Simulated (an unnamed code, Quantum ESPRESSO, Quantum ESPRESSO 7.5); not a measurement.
# The work function of Au(100), 7 layers, level by level

How much energy does it take to lift an electron out of Au(100), 7 layers, and how far do the settings matter?

Method: plane-wave DFT, PBE, GBRV ultrasoft pseudopotentials (geometry and cross-check by the unnamed code with PAW datasets; geometry under PBE), in Quantum ESPRESSO 7.5.

**Measured values to reproduce.**

For Au (clean (100) face, which reconstructs), “Properties of real metallic surfaces: Effects of density functional semilocality and van der Waals nonlocality” (2017, arxiv:1702.08515) quotes earlier work: work function (clean (100) face, which reconstructs) 5.22 eV.

Report form: the programs' logs are mostly left out.

### Step 1. The starting structure

The cell holds 7 atoms: 7 Au. Cell: a = 2.885 Å, b = 2.885 Å, c = 28.240 Å, α = 90.0°, β = 90.0°, γ = 90.0°. It derives from Au. Vacuum lies along c.

As a file:

```cif
data_structure
_symmetry_space_group_name_H-M 'P 1'
_symmetry_Int_Tables_number 1
_cell_length_a 2.8850
_cell_length_b 2.8850
_cell_length_c 28.2400
_cell_angle_alpha 90.000
_cell_angle_beta 90.000
_cell_angle_gamma 90.000
_cell_volume 235.05
loop_
_atom_site_label
_atom_site_type_symbol
_atom_site_fract_x
_atom_site_fract_y
_atom_site_fract_z
_atom_site_occupancy
Au1 Au 0.00000 0.00000 0.28329 1
Au2 Au 0.50000 0.50000 0.35552 1
Au3 Au 0.00000 0.00000 0.42776 1
Au4 Au 0.50000 0.50000 0.50000 1
Au5 Au 0.00000 0.00000 0.57224 1
Au6 Au 0.50000 0.50000 0.64448 1
Au7 Au 0.00000 0.00000 0.71671 1
```

### Step 2. Relaxation with the unnamed code

A relaxation in the unnamed code fixes the structure of this slab for the runs on it.

input.yaml

```yaml
crystal:
  lattice:
    - [2.8849956672, 0.0, 0.0]
    - [0.0, 2.8849956672, 0.0]
    - [0.0, 0.0, 28.24]
  atoms:
    - { symbol: Au, position: [0.0, 0.0, 0.283286119] }
    - { symbol: Au, position: [0.5, 0.5, 0.3555240793] }
    - { symbol: Au, position: [0.0, 0.0, 0.4277620397] }
    - { symbol: Au, position: [0.5, 0.5, 0.5] }
    - { symbol: Au, position: [0.0, 0.0, 0.5722379603] }
    - { symbol: Au, position: [0.5, 0.5, 0.6444759207] }
    - { symbol: Au, position: [0.0, 0.0, 0.716713881] }
kpoints:
  mp_grid: { grid: [8, 8, 1] }
hamiltonian:
  xc: pbe
scf:
  occupations: { method: fermi_dirac, width: 0.1 }
  convergence: { dr2_threshold: 1.0e-08 }
efield:
  axis: 3
  dipole_correction: true
  ramp_position: 0.97
  ramp_width: 0.04
relax:
  f_tol: 0.01
  constraints: [{ sites: [2, 3, 4] }]
output:
  write_potential: true
  write_density: true
  volumetric_format: npy
```

Launch:

```sh
> dft run input.yaml --threads 4 --pin off --max-ram 8192MiB --backend cpu --events-out ev --progress --plain --runs-dir out
```

It took 20 s on 4 threads of Arm Neoverse V1, shared host; peak memory 0.74 GiB.

Relaxation path:

| step | energy less that of the first step (eV) | largest force component (eV/Å) |
| --- | --- | --- |
| 1 | 0.0000 | 0.3742 |
| 2 | -0.0902 | 0.0147 |
| 3 | -0.0905 | 0.0004 |

Forces are held to the 8 operations that the run works with; a distortion that breaks them can't arise in this run.

The atoms that moved most (Å):

| atom | dx | dy | dz | length |
| --- | --- | --- | --- | --- |
| Au1 | 0.000 | 0.000 | -0.206 | 0.206 |
| Au7 | 0.000 | 0.000 | 0.206 | 0.206 |
| Au2 | 0.000 | 0.000 | -0.121 | 0.121 |
| Au6 | 0.000 | 0.000 | 0.121 | 0.121 |

The relaxation lowers the energy by 13 meV an atom. Held were the atoms numbered 3, 4 and 5; the forces quoted are those on the free ones.

Read from the output:

| Quantity | Value |
| --- | --- |
| free energy | -92044.3766 eV |
| energy at zero smearing | -92044.3445 eV |
| smearing term TS | 0.06425 eV |
| Fermi energy | 7.937 eV |
| symmetry operations | 8 |
| work function of the upper face | 5.092 eV |
| work function of the lower face | 5.092 eV |
| dipole along the normal | -3.95e-6 e·Å |

### Step 3. Self-consistent run

The work function is the vacuum level less the Fermi level, so the run needs a vacuum wide enough for a flat potential.

Level of this step: plane-wave DFT, PBE, GBRV ultrasoft pseudopotentials (Quantum ESPRESSO 7.5).

scf.in

```
&control
  prefix = 'scf'
  outdir = './out'
  pseudo_dir = './pseudo'
  calculation = 'scf'
  tprnfor = .true.
/
&system
  ibrav = 0
  nat = 7
  ntyp = 1
  ecutwfc = 40
  ecutrho = 200
  occupations = 'smearing'
  smearing = 'mv'
  degauss = 0.02
/
&electrons
  conv_thr = 1e-07
  mixing_beta = 0.4
  electron_maxstep = 120
  mixing_mode = 'local-TF'
/
ATOMIC_SPECIES
  Au  196.9666  au_pbe_v1.uspp.F.UPF
CELL_PARAMETERS angstrom
  2.88499566720000 0.00000000000000 0.00000000000000
  0.00000000000000 2.88499566720000 0.00000000000000
  0.00000000000000 0.00000000000000 28.24000000000000
ATOMIC_POSITIONS crystal
  Au  -0.000000000000 0.000000000000 0.275975115454
  Au  0.500000000000 0.500000000000 0.351222632101
  Au  0.000000000000 0.000000000000 0.427762039700
  Au  0.500000000000 0.500000000000 0.500000000000
  Au  0.000000000000 0.000000000000 0.572237960300
  Au  0.500000000000 0.500000000000 0.648777367884
  Au  0.000000000000 0.000000000000 0.724024881888
K_POINTS automatic
  8 8 1 0 0 0
```

Launch:

```sh
> OMP_NUM_THREADS=1 mpirun -n 4 pw.x -nk 4 -in scf.in > scf.out
```

Numbers from this step:

- free energy: -10950.5125 eV
- Fermi energy: 5.380 eV

The run needed 13 iterations to bring the estimated error under 1e-07 Ry; the largest force on any atom, held or free, is 0.47 eV/Å.

### Step 4. Potential by pp.x

plot_num = 11 writes the bare and Hartree potential. It leaves out exchange and correlation, which fade slowly, so it flattens close to the surface.

pot.in

```
&inputpp
  prefix = 'scf'
  outdir = './out'
  filplot = 'pot.dat'
  plot_num = 11
/
```

Launch:

```sh
> OMP_NUM_THREADS=1 mpirun -n 4 pp.x -in pot.in > pot.out
```

This step gave:

| Property | Result |
| --- | --- |
| work function of the upper face | 5.103 eV |
| slope of the potential above | 1.90e-4 eV/Å |
| upper vacuum line continued to the top atoms, over the Fermi level | 5.102 eV |
| work function of the lower face | 5.103 eV |
| slope of the potential below | -1.33e-4 eV/Å |
| lower vacuum line continued to the bottom atoms, over the Fermi level | 5.102 eV |

The potential energy, planar mean oscillates, so the rows of the table below give means over windows of 1.05 Å about each position, cut where the curve ends. Its maxima inside the range that stand out by 2 % of the span (Å: eV): 7.8: -0.862, 8.8: -0.546, 9.9: -1.31, 11.0: -0.485, 12.1: -1.32, 13.1: -1.46, 14.2: -1.41, 15.1: -1.46, 16.2: -1.32, 17.2: -0.485, 18.4: -1.31, 19.4: -0.546, 20.5: -0.862. Its minima: 7.3: -1.47, 8.3: -1.78, 9.4: -2.14, 10.3: -2.11, 11.6: -2.17, 12.6: -2.31, 13.6: -2.35, 14.6: -2.35, 15.7: -2.31, 16.6: -2.17, 17.9: -2.11, 18.8: -2.14, 20.0: -1.78, 20.9: -1.47.

Electrostatic potential energy of an electron; zero at the Fermi level. Table of potential energy, planar mean by z; means over each step:

| z (Å) | potential energy, planar mean (eV) |
| --- | --- |
| 0.53 | 5.10 |
| 1.58 | 5.10 |
| 2.63 | 5.10 |
| 3.68 | 5.10 |
| 4.73 | 5.09 |
| 5.78 | 4.82 |
| 6.83 | 1.37 |
| 7.88 | -1.31 |
| 8.93 | -1.21 |
| 9.98 | -1.75 |
| 11.03 | -1.19 |
| 12.08 | -1.82 |
| 13.13 | -1.87 |
| 14.18 | -1.90 |
| 15.23 | -1.87 |
| 16.28 | -1.79 |
| 17.33 | -1.20 |
| 18.38 | -1.75 |
| 19.43 | -1.17 |
| 20.48 | -1.28 |
| 21.53 | 1.96 |
| 22.58 | 4.89 |
| 23.63 | 5.09 |
| 24.68 | 5.10 |
| 25.73 | 5.10 |
| 26.78 | 5.10 |
| 27.83 | 5.10 |

Electrostatic potential energy in the ca plane at fractional y = 0.000, with atoms of Au within 0.2 Å of it. With pseudopotentials it is smooth inside the atoms' cores, unlike the true potential.

Values in eV, 5 rows by 16 columns, each cell a mean:
```
 2.9 -1.0 -2.0 -4.6  2.2 -0.3 -2.6 -4.4  1.9  2.1 -3.9 -1.9  0.5  4.9  5.1  5.1
 1.2  1.1 -5.1 -2.4  1.2  1.0 -4.7 -2.9  1.5  1.5 -2.5 -4.3  3.1  5.0  5.1  5.1
 0.4  1.8 -1.0  0.5  0.6  1.2 -0.8  0.4  1.2  1.0  0.7 -0.3  4.0  5.0  5.1  5.1
 1.9  0.4 -6.3 -4.3  1.6  0.6 -6.0 -4.8  1.7  1.8 -4.3 -5.6  2.2  4.9  5.1  5.1
 3.2 -1.5  0.9 -3.6  2.3 -0.6  0.1 -3.1  1.9  2.2 -2.6  0.7 -0.1  4.8  5.1  5.1
```
Columns run along c (16.0 Å, from fractional 0.33 to 0.90 of the cell; values clipped at the 3rd and 97th percentile), rows up along a (2.9 Å). Atoms in or near the plane, at fractional coordinates: Au at (0.43, 0.00), Au at (0.57, 0.00), Au at (0.72, 0.00).

The vacuum is flat to 0.2 meV/Å, so its level is well defined. Inside the slab the curve depends on the local part of the pseudopotentials; only the vacuum level has a meaning of its own.

### Step 5. Planar and running averages

average.x takes the planar mean and smooths it over a window of one repeat.

avg.in

```
1
pot.dat
1.0
554
3
3.8550412942
```

Launch:

```sh
> OMP_NUM_THREADS=1 average.x < avg.in > avg.out
```

Numbers from this step:

```
average.x's running mean inside the slab, on the run's own zero                  : 3.646 eV
mean potential by an exact Fourier window inside the slab, on the run's own zero : 3.645 eV
```

The potential energy (planar mean) oscillates, so the rows of the table below give means over windows of 1.07 Å about each position, cut where the curve ends. Its maxima inside the range that stand out by 2 % of the span (Å: eV): 7.7: -0.873, 8.8: -0.548, 9.9: -1.30, 11.0: -0.464, 12.1: -1.32, 13.0: -1.46, 14.1: -1.38, 15.1: -1.45, 16.2: -1.32, 17.2: -0.464, 18.3: -1.30, 19.4: -0.548, 20.4: -0.864. Its minima: 7.3: -1.49, 8.3: -1.79, 9.5: -2.15, 10.4: -2.12, 11.6: -2.15, 12.6: -2.31, 13.6: -2.36, 14.6: -2.36, 15.7: -2.31, 16.6: -2.17, 17.9: -2.11, 18.8: -2.15, 20.0: -1.79, 20.8: -1.50.

Electrostatic potential energy of an electron; zero at the Fermi level; window 2.0400 Å. The potential energy by z; means over each step:

| z (Å) | planar mean (eV) | running mean (eV) |
| --- | --- | --- |
| 0.54 | 5.10 | 5.10 |
| 1.60 | 5.10 | 5.10 |
| 2.67 | 5.10 | 5.10 |
| 3.74 | 5.10 | 5.10 |
| 4.81 | 5.08 | 5.04 |
| 5.88 | 4.72 | 4.12 |
| 6.95 | 0.692 | 1.16 |
| 8.02 | -1.31 | -1.03 |
| 9.09 | -1.32 | -1.42 |
| 10.16 | -1.68 | -1.50 |
| 11.23 | -1.29 | -1.49 |
| 12.30 | -1.83 | -1.76 |
| 13.37 | -1.88 | -1.87 |
| 14.44 | -1.87 | -1.88 |
| 15.51 | -1.84 | -1.84 |
| 16.58 | -1.60 | -1.56 |
| 17.65 | -1.39 | -1.48 |
| 18.72 | -1.62 | -1.49 |
| 19.79 | -1.20 | -1.26 |
| 20.86 | -0.797 | 0.0226 |
| 21.93 | 3.85 | 3.08 |
| 23.00 | 5.04 | 4.91 |
| 24.07 | 5.10 | 5.09 |
| 25.14 | 5.10 | 5.10 |
| 26.21 | 5.10 | 5.10 |
| 27.28 | 5.10 | 5.10 |

Where the running mean is not flat inside, average.x's window, rounded to the grid, doesn't match the spacings there.

### Step 6. Density by pp.x

plot_num = 0 writes the valence density.

rho.in

```
&inputpp
  prefix = 'scf'
  outdir = './out'
  filplot = 'rho.dat'
  plot_num = 0
/
```

Launch:

```sh
> OMP_NUM_THREADS=1 mpirun -n 4 pp.x -in rho.in > rho.out
```

Numbers from this step:

| Item | Value |
| --- | --- |
| electrons by integration | 77.00 e |

The valence density, planar mean oscillates, so the rows of the table below give means over windows of 2.09 Å about each position, cut where the curve ends. Its maxima inside the range that stand out by 2 % of the span (Å: e/Å³): 7.8: 0.972, 9.9: 0.973, 12.1: 0.981, 14.2: 0.978, 16.2: 0.981, 18.4: 0.973, 20.5: 0.972. Its minima: 8.8: 0.289, 11.0: 0.276, 13.1: 0.329, 15.1: 0.329, 17.2: 0.276, 19.4: 0.289.

Mean over planes. Valence density, planar mean against z; means over each step:

| z (Å) | valence density, planar mean (e/Å³) |
| --- | --- |
| 3.13 | 2.0e-5 |
| 5.22 | 0.00594 |
| 7.31 | 0.534 |
| 9.40 | 0.621 |
| 11.49 | 0.612 |
| 13.58 | 0.648 |
| 15.67 | 0.645 |
| 17.77 | 0.611 |
| 19.85 | 0.618 |
| 21.95 | 0.130 |
| 24.03 | 3.5e-4 |
| 26.12 | 1.4e-6 |

Valence density in the ca plane at fractional y = 0.000, with atoms of Au within 0.2 Å of it. It is the smooth field of the valence electrons, not physical close to the nuclei.

Values in e/Å³, 5 rows by 16 columns, each cell a mean:
```
0.1 0.3 2.6 1.5 0.2 0.3 2.5 1.7 0.2 0.2 1.7 2.5 0.2 0.0 0.0 0.0
0.2 0.2 0.7 0.4 0.2 0.2 0.7 0.5 0.2 0.2 0.5 0.7 0.1 0.0 0.0 0.0
0.2 0.2 0.3 0.2 0.2 0.2 0.3 0.2 0.2 0.2 0.2 0.3 0.1 0.0 0.0 0.0
0.2 0.2 1.3 0.7 0.2 0.2 1.2 0.8 0.2 0.2 0.8 1.2 0.1 0.0 0.0 0.0
0.1 0.4 3.3 1.8 0.1 0.3 3.0 2.1 0.2 0.2 2.0 3.1 0.3 0.0 0.0 0.0
```
Columns run along c (16.0 Å, from fractional 0.33 to 0.90 of the cell), rows up along a (2.9 Å). Atoms in or near the plane, at fractional coordinates: Au at (0.43, 0.00), Au at (0.57, 0.00), Au at (0.72, 0.00).

The density integrates to 77.000 electrons, as the 77 of the input ask.

### Step 7. Projected density of states

projwfc.x splits the states by atom and orbital; the spilling says how much the atomic basis misses.

pdos.in

```
&projwfc
  prefix = 'scf'
  outdir = './out'
  filpdos = 'pdos'
  Emin = -2.62
  Emax = 9.38
  DeltaE = 0.1
  ngauss = 0
  degauss = 0.01
/
```

Launch:

```sh
> OMP_NUM_THREADS=1 mpirun -n 4 projwfc.x -in pdos.in > pdos.out
```

Read from the output:

```
spilling of the projection : 7.00e-4
```

Projected DOS an atom over height of the atomic layer and energy from the Fermi level. Columns are the atomic layers from the bottom up.

Values in states/eV, 22 rows by 7 columns, each cell a mean:
```
0.18 0.19 0.18 0.16 0.18 0.19 0.18
0.54 0.34 0.27 0.30 0.27 0.34 0.54
0.41 0.39 0.37 0.35 0.37 0.39 0.41
0.21 0.23 0.29 0.31 0.29 0.23 0.21
0.37 0.29 0.35 0.39 0.35 0.29 0.37
0.17 0.09 0.10 0.09 0.10 0.09 0.17
0.59 0.42 0.35 0.31 0.35 0.42 0.59
1.75 1.48 1.39 1.36 1.39 1.48 1.75
3.30 2.59 2.41 2.59 2.41 2.59 3.30
3.31 1.99 1.53 1.41 1.53 1.99 3.31
2.70 1.69 2.00 1.78 2.00 1.69 2.70
3.32 2.09 1.95 2.09 1.95 2.09 3.32
2.14 2.08 2.09 1.53 2.09 2.08 2.14
1.98 2.29 2.83 2.77 2.83 2.29 1.98
1.73 2.29 2.28 2.16 2.28 2.29 1.73
1.30 2.00 1.68 1.71 1.68 2.00 1.30
1.16 2.47 1.41 1.52 1.41 2.47 1.16
0.71 1.71 1.84 1.85 1.84 1.71 0.71
0.31 0.94 1.52 1.85 1.52 0.94 0.31
0.13 0.41 0.78 1.03 0.78 0.41 0.13
0.11 0.22 0.26 0.26 0.26 0.22 0.11
0.07 0.14 0.22 0.24 0.22 0.14 0.07
```
Columns: height of the atomic layer (Å) from 7.79 to 20.4; rows upwards: energy from the Fermi level (eV) from -8.00 to 1.40.

The atomic orbitals miss 0.1 % of the occupied states; for empty states the projections can miss much more.

### Step 8. SCF with pw.x: open boundaries by the effective screening medium

Open boundaries by another road: assume_isolated = 'esm' with bc1, the slab centred on z = 0.

esm.in

```
&control
  prefix = 'esm'
  outdir = './out'
  pseudo_dir = './pseudo'
  calculation = 'scf'
  tprnfor = .true.
/
&system
  ibrav = 0
  nat = 7
  ntyp = 1
  ecutwfc = 40
  ecutrho = 200
  occupations = 'smearing'
  smearing = 'mv'
  degauss = 0.02
  assume_isolated = 'esm'
  esm_bc = 'bc1'
/
&electrons
  conv_thr = 1e-07
  mixing_beta = 0.4
  electron_maxstep = 120
  mixing_mode = 'local-TF'
/
ATOMIC_SPECIES
  Au  196.9666  au_pbe_v1.uspp.F.UPF
CELL_PARAMETERS angstrom
  2.88499566720000 0.00000000000000 0.00000000000000
  0.00000000000000 2.88499566720000 0.00000000000000
  0.00000000000000 0.00000000000000 28.24000000000000
ATOMIC_POSITIONS crystal
  Au  -0.000000000000 0.000000000000 -0.224024883217
  Au  0.500000000000 0.500000000000 -0.148777366570
  Au  0.000000000000 0.000000000000 -0.072237958971
  Au  0.500000000000 0.500000000000 0.000000001329
  Au  0.000000000000 0.000000000000 0.072237961629
  Au  0.500000000000 0.500000000000 0.148777369213
  Au  0.000000000000 0.000000000000 0.224024883217
K_POINTS automatic
  8 8 1 0 0 0
```

Launch:

```sh
> OMP_NUM_THREADS=1 mpirun -n 4 pw.x -nk 4 -in esm.in > esm.out
```

This step gave:

```
free energy                                                    : -10950.5123 eV
Fermi energy                                                   : -5.105 eV
vacuum line at the lower end of the cell, over the Fermi level : 5.105 eV
vacuum line at the upper end of the cell, over the Fermi level : 5.105 eV
```

The potential energy, planar mean oscillates, so the rows of the table below give means over windows of 1.05 Å about each position, cut where the curve ends. Its maxima inside the range that stand out by 2 % of the span (Å: eV): -6.4: -0.885, -5.2: -0.573, -4.2: -1.29, -3.1: -0.460, -2.1: -1.34, -1.1: -1.45, 0.0: -1.37, 1.1: -1.45, 2.1: -1.34, 3.1: -0.460, 4.2: -1.29, 5.2: -0.573, 6.4: -0.885. Its minima: -6.7: -1.50, -5.8: -1.76, -4.7: -2.15, -3.7: -2.11, -2.6: -2.13, -1.5: -2.30, -0.5: -2.35, 0.5: -2.35, 1.5: -2.30, 2.6: -2.13, 3.7: -2.11, 4.7: -2.15, 5.8: -1.76, 6.7: -1.50.

Electrostatic potential energy of an electron; zero at the Fermi level. Table of potential energy, planar mean by z; means over each step:

z (Å), potential energy, planar mean (eV) and a bar from the least value:
```
   -13.54       5.11 ##############################
   -12.48       5.11 ##############################
   -11.43       5.11 ##############################
   -10.38       5.10 ##############################
    -9.33       5.09 ##############################
    -8.28       4.77 #############################
    -7.23       1.05 #############
    -6.18      -1.32 ##
    -5.13      -1.24 ###
    -4.08      -1.73 #
    -3.03      -1.20 ###
    -1.98      -1.82 
    -0.93      -1.87 
     0.12      -1.89 
     1.17      -1.86 
     2.22      -1.76 #
     3.27      -1.22 ###
     4.32      -1.74 #
     5.37      -1.16 ###
     6.42      -1.24 ###
     7.47       2.29 ##################
     8.52       4.93 #############################
     9.57       5.09 ##############################
    10.62       5.10 ##############################
    11.67       5.11 ##############################
    12.72       5.11 ##############################
    13.77       5.11 ##############################
```

The vacuum levels are read from the outermost 0.7 Å of the cell on either side.

The run needed 17 iterations to bring the estimated error under 1e-07 Ry; the largest force on any atom, held or free, is 0.47 eV/Å.

The upper level is 5.105 eV against 5.103 eV from the periodic run.

### Step 9. SCF with pw.x: PBEsol, GBRV ultrasoft

The geometry stays; functional or pseudopotentials change.

Level of this step: plane-wave DFT, PBEsol, GBRV ultrasoft pseudopotentials (Quantum ESPRESSO 7.5).

gbrv-pbesol.in

```
&control
  prefix = 'gbrv-pbesol'
  outdir = './out'
  pseudo_dir = './pseudo'
  calculation = 'scf'
  tprnfor = .true.
/
&system
  ibrav = 0
  nat = 7
  ntyp = 1
  ecutwfc = 40
  ecutrho = 200
  occupations = 'smearing'
  smearing = 'mv'
  degauss = 0.02
/
&electrons
  conv_thr = 1e-07
  mixing_beta = 0.4
  electron_maxstep = 120
  mixing_mode = 'local-TF'
/
ATOMIC_SPECIES
  Au  196.9666  au_pbesol_v1.uspp.F.UPF
CELL_PARAMETERS angstrom
  2.88499566720000 0.00000000000000 0.00000000000000
  0.00000000000000 2.88499566720000 0.00000000000000
  0.00000000000000 0.00000000000000 28.24000000000000
ATOMIC_POSITIONS crystal
  Au  -0.000000000000 0.000000000000 0.275975115454
  Au  0.500000000000 0.500000000000 0.351222632101
  Au  0.000000000000 0.000000000000 0.427762039700
  Au  0.500000000000 0.500000000000 0.500000000000
  Au  0.000000000000 0.000000000000 0.572237960300
  Au  0.500000000000 0.500000000000 0.648777367884
  Au  0.000000000000 0.000000000000 0.724024881888
K_POINTS automatic
  8 8 1 0 0 0
```

Launch:

```sh
> OMP_NUM_THREADS=1 mpirun -n 4 pw.x -nk 4 -in gbrv-pbesol.in > gbrv-pbesol.out
```

Numbers from this step:

```
free energy  : -10927.4061 eV
Fermi energy : 5.205 eV
```

### Step 10. Electrostatic potential

gbrv-pbesol.pot.in

```
&inputpp
  prefix = 'gbrv-pbesol'
  outdir = './out'
  filplot = 'gbrv-pbesol.pot.dat'
  plot_num = 11
/
```

Launch:

```sh
> OMP_NUM_THREADS=1 mpirun -n 4 pp.x -in gbrv-pbesol.pot.in > gbrv-pbesol.pot.out
```

Read from the output:

| Quantity | Value |
| --- | --- |
| work function of the upper face | 5.243 eV |
| slope of the potential above | 1.67e-4 eV/Å |
| upper vacuum line continued to the top atoms, over the Fermi level | 5.242 eV |
| work function of the lower face | 5.243 eV |
| slope of the potential below | -1.17e-4 eV/Å |
| lower vacuum line continued to the bottom atoms, over the Fermi level | 5.242 eV |

The upper face goes from 5.103 eV (PBE, GBRV) to 5.243 eV, a change of +0.139 eV.

### Step 11. Ground state: LDA, PseudoDojo norm-conserving

Level of this step: plane-wave DFT, LDA, PseudoDojo norm-conserving pseudopotentials (Quantum ESPRESSO 7.5).

dojo-lda.in, as its differences from the input of step 9:

```diff
@@ -1,3 +1,3 @@
 &control
-  prefix = 'gbrv-pbesol'
+  prefix = 'dojo-lda'
   outdir = './out'
@@ -11,4 +11,4 @@
   ntyp = 1
-  ecutwfc = 40
-  ecutrho = 200
+  ecutwfc = 64
+  ecutrho = 256
   occupations = 'smearing'
@@ -24,3 +24,3 @@
 ATOMIC_SPECIES
-  Au  196.9666  au_pbesol_v1.uspp.F.UPF
+  Au  196.9666  Au.dojo-sr-lda-0.4.1-standard.upf
 CELL_PARAMETERS angstrom
```

Launch:

```sh
> OMP_NUM_THREADS=1 mpirun -n 4 pw.x -nk 4 -in dojo-lda.in > dojo-lda.out
```

This step gave:

* free energy: -28104.2664 eV
* Fermi energy: 7.539 eV

(Continued in part 2 of 2.)

[Logs are printed without paths, hosts, clocks, repeated set-up lines and the standing remarks that a program may print on its own settings, such as how far it seeks lower states.]

[Hosts, paths, dates, database ids (printed as entryN), source tags and the programs' standing remarks are cut or masked in the printed files.]

[Maps of the electrostatic potential energy from the unnamed code leave out the sawtooth potential of an applied field or a dipole correction, so their vacuum need not be flat; planar profiles and work functions include it.]
